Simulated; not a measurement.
# TiPt (Pm-3m): following an unstable mode, part 3 of 3

Which phase does TiPt (Pm-3m) fall into along its unstable mode, and how much energy does it gain?

DFT PBEsol, scalar-relativistic, plane waves, PAW; PAW set soft_1.

So far. Step 5 (Energy along the mode, all amplitudes (two of the runs …): The lowest of the steps tried is at 0.22 Å, 34.0 meV/atom below the parent; the bottom of the well need not coincide with a step. Step 7 (The new phase in its own primitive cell): The largest force component left is 0.17 meV/Å and the pressure is -0.002 GPa, within the tolerances set. The cell now holds 15.15 Å³/atom. The relaxed cell has a, b, c = 6.544, 6.715, 2.758 Å (conventional setting).

## (8) Modes of the new phase, k-mesh 10×10×16

A relaxed structure may still be a saddle point, so its zone-centre modes are computed. No field response is asked, since the mesh shows no gap.

input.yaml

```yaml
crystal:
  lattice:
    - [3.2719433896, -3.3575087148, 0.0]
    - [3.2719433896, 3.3575087148, 0.0]
    - [0.0, 0.0, 2.7576346927]
  atoms:
    - { symbol: Ti, position: [0.2159027928, 0.2159027928, 0.5] }
    - { symbol: Ti, position: [0.7840972072, 0.7840972072, 0.5] }
    - { symbol: Pt, position: [0.2893343884, 0.7106656116, 0.0] }
    - { symbol: Pt, position: [0.7106656116, 0.2893343884, 0.0] }
kpoints:
  mp_grid: { grid: [10, 10, 16] }
hamiltonian:
  xc: pbesol
  pseudopotentials: { kind: paw, paw: { folder: soft_1 }, xc_functional: pbe }
scf:
  occupations: { method: methfessel_paxton, width: 0.2 }
output:
  eigenvalues: true
phonons:
  method: dfpt
```

Started as:

```console
dft run input.yaml --threads 4 --pin off --max-ram 10240MiB --backend cpu --events-out ev --progress --plain --runs-dir out
```

Numbers of over 12 decimals in the logs are rounded to 6 here.

What it wrote:

```text
zone centre: on kpoints.mp_grid the ground state, and the responses unless they are solved on pairs of k-points, stand on 468 of the mesh's 1600 k-points, reduced under 2 symmetry operations, with k and −k counted as one. Each operation leaves every solved displacement unchanged or reverses it
[...]
Crystal: 4 atoms, lattice volume = 60.588 Å³
Basis set: ecut = 420 eV, 1169 PW (Γ), exchange–correlation on 64×64×40 points (8 copies of the dense FFT grid, shifted against one another)
Bands: 36, of which v1, the nominal top of the filled ones, is band 30 counted from 1 (29 counted from 0)
Symmetry: 8 space group operations
k-points: 468 of 1600 (irreducible under 2 space group operations, time reversal used)
[...]
SCF iter   1: F=—  HF=-29736.940354 eV  |F-HF|=—  |Δ(HF+E_count)|=         —  Δρ=3.88e-1  dr2=1.77e2  ethr=3.10e-3  ⟨swp⟩=4.4  Hψ=112190  notcnv=0
[...]
SCF iter  12: F=-29722.304009 eV  HF=-29722.304009 eV  |F-HF|=0.00e0  |Δ(HF+E_count)|=  2.91e-11  S|Δr|=    0.00e0  Δρ=8.17e-8  dr2=2.98e-12  ethr=1.00e-12  ⟨swp⟩=11.1  Hψ=87516  notcnv=0
SCF 1 converged in 12 iterations: F = -29722.304009 eV  dr2 = 2.98e-12
[...]
DFPT response loops at Γ: preconditioner auto → Kerker (q_TF=auto, 2.724 Å⁻¹) (partly filled bands, converged f_vac=0.000); β = 1.00, the filter's whole step (`scf.mixing.beta` (0.50) is not read by the response loops under this deck's `scf.mixing.preconditioner`; to damp them name `kerker` or `kerker_dos`, under which they read `scf.mixing.beta`, and type it under 1.00, their step now; both keys bind the ground state too); Broyden in place of MSR1
SCF converged after 12 iterations
[...]
Free energy (F): -29722.304009 eV
[...]
Internal energy: -29722.306524 eV  (E = F + TS)
E sigma→0 (E₀):  -29722.304638 eV
Entropy (-TS):   0.002515 eV (0.629 meV/atom)
Fermi energy:    19.614960 eV
[...]
--- Band table (eV; the first three rows and the last of 468) ---
  k-point 0: bands = [... 26 lower, 17.3566, 17.4464, 18.7744, 18.9697, 19.3980, 19.5819, 20.4006, 21.3178, ... 8 higher]
  k-point 1: bands = [... 26 lower, 17.3006, 17.5022, 18.7825, 18.8961, 19.4616, 19.6718, 20.3694, 21.3030, ... 8 higher]
  k-point 2: bands = [... 26 lower, 17.2614, 17.6145, 18.6840, 18.7619, 19.6801, 19.9372, 20.2835, 21.2246, ... 8 higher]
  k-point 467: bands = [... 26 lower, 19.8845, 19.9518, 20.1859, 20.2603, 20.3083, 20.8825, 20.9092, 21.0826, ... 8 higher]
--- Phonons (Γ-DFPT): 6 representative perturbations + reference, on 468 of 1600 k-points (Σ response iterations 18) ---
  k mesh reduced under 2 symmetry operations, with k and −k counted as one. Each operation leaves every solved displacement unchanged or reverses it
  ASR residual: 1.979e-5 → 0.000e0 eV/Å²; symmetrization residual: 2.727e-6 eV/Å²
  ASR residual per site (eV/Å²): 1.98e-5 1.98e-5 7.83e-6 7.83e-6
  Γ frequencies (cm⁻¹): 0.00 0.00 0.00 38.04 76.82 123.83 129.45 170.53 182.32 202.25 236.66 264.79
  non-analytic LO–TO correction: not included (Born effective charges unavailable; polar crystals: no LO–TO splitting at Γ)
```

It took 2.9 min on 4 threads of Arm Neoverse V2, shared host; peak memory 3.4 GiB; 11 min of CPU time.

This step gave:

```
sum-rule residual before enforcement                    : 1.98e-5 eV/Å²
point group                                             : mmm
highest optical mode at the zone centre (no LO-TO term) : 264.8 cm⁻¹
lowest optical zone-centre mode                         : 38.04 cm⁻¹
```

Patterns of degenerate modes are one choice out of their space. The modes at Γ (shares of kinetic energy by element, %):

| mode | frequency (cm⁻¹) | symmetry | Ti % | Pt % |
| --- | --- | --- | --- | --- |
| 1 | 0.0 | acoustic | 20 | 80 |
| 2 | 0.0 | acoustic | 20 | 80 |
| 3 | 0.0 | acoustic | 20 | 80 |
| 4 | 38.0 | B1g | 15 | 85 |
| 5 | 76.8 | B3g | 0 | 100 |
| 6 | 123.8 | Ag | 8 | 92 |
| 7 | 129.4 | B2g | 100 | 0 |
| 8 | 170.5 | B1u | 80 | 20 |
| 9 | 182.3 | B2u | 80 | 20 |
| 10 | 202.2 | B3u | 80 | 20 |
| 11 | 236.7 | B1g | 85 | 15 |
| 12 | 264.8 | Ag | 92 | 8 |

Displacements in mode 4 (38.0 cm⁻¹), the largest set to 1:
```
Ti1  0.00 -0.85  0.00
Ti2  0.00  0.85  0.00
Pt3 -1.00  0.00  0.00
Pt4  1.00  0.00  0.00
```

Displacements in mode 8 (170.5 cm⁻¹), the largest set to 1:
```
Ti1  0.00  0.00  1.00
Ti2  0.00  0.00  1.00
Pt3  0.00  0.00 -0.25
Pt4  0.00  0.00 -0.25
```

Before it was imposed, the acoustic sum rule was missed by 2.0e-5 eV/Å². Small misses are needed for a sound result but don't prove that mesh and cutoff are converged. The lowest optical mode is real, 38.0 cm⁻¹.

## (9) Outcome

| Item | Value |
| --- | --- |
| unstable mode of the parent | q = (0, -0.5, -0.5), 109i cm⁻¹ |
| depth at the lowest point sampled | 34.0 meV/atom |
| largest atomic shift at that point | 0.22 Å |
| space group reached (within 0.01 Å) | Cmmm |
| energy gained over the parent (first relaxation, on the mesh of the frozen mode) | 147 meV/atom |
| volume per atom, phase reached | 15.1 Å³ |
| lowest optical zone-centre mode, phase reached | 38.0 cm⁻¹ |
| highest optical mode at the zone centre (no LO-TO term), phase reached | 265 cm⁻¹ |

In words: Along this mode the structure falls into Cmmm, 147 meV/atom below the parent. At the parent's cell the well is 34.04 meV/atom deep on the steps tried, with its lowest point at a shift of 0.22 Å. Relaxing atoms and cell changes the gain by +113.14 meV/atom against the lowest step (energies at zero smearing). Most of the total comes from this relaxation. The new phase has no imaginary mode at the zone centre of its cell; other wavevectors were not checked. Of the 4 patterns followed to their end from this parent, this one ends 18.0 meV/atom above the lowest, Pmma. Each path keeps the symmetry of its pattern, so a lower phase may lie along a pattern not tried. With no gap, or one that is small against the smearing, the frequencies hang on the k mesh and the smearing, most of all near Kohn anomalies. Spin-orbit coupling is left out, which can matter for the heavy elements here. The PAW files were made for PBE and serve the other functionals too. A phonon run warned that its eigensolver left some bands unconverged in a pass.

[Logs are printed without paths, hosts, clocks, repeated set-up lines and the standing remarks that a program may print on its own settings, such as how far it seeks lower states.]

[Hosts, paths, dates, database ids (printed as entryN), source tags and the programs' standing remarks are cut or masked in the printed files.]
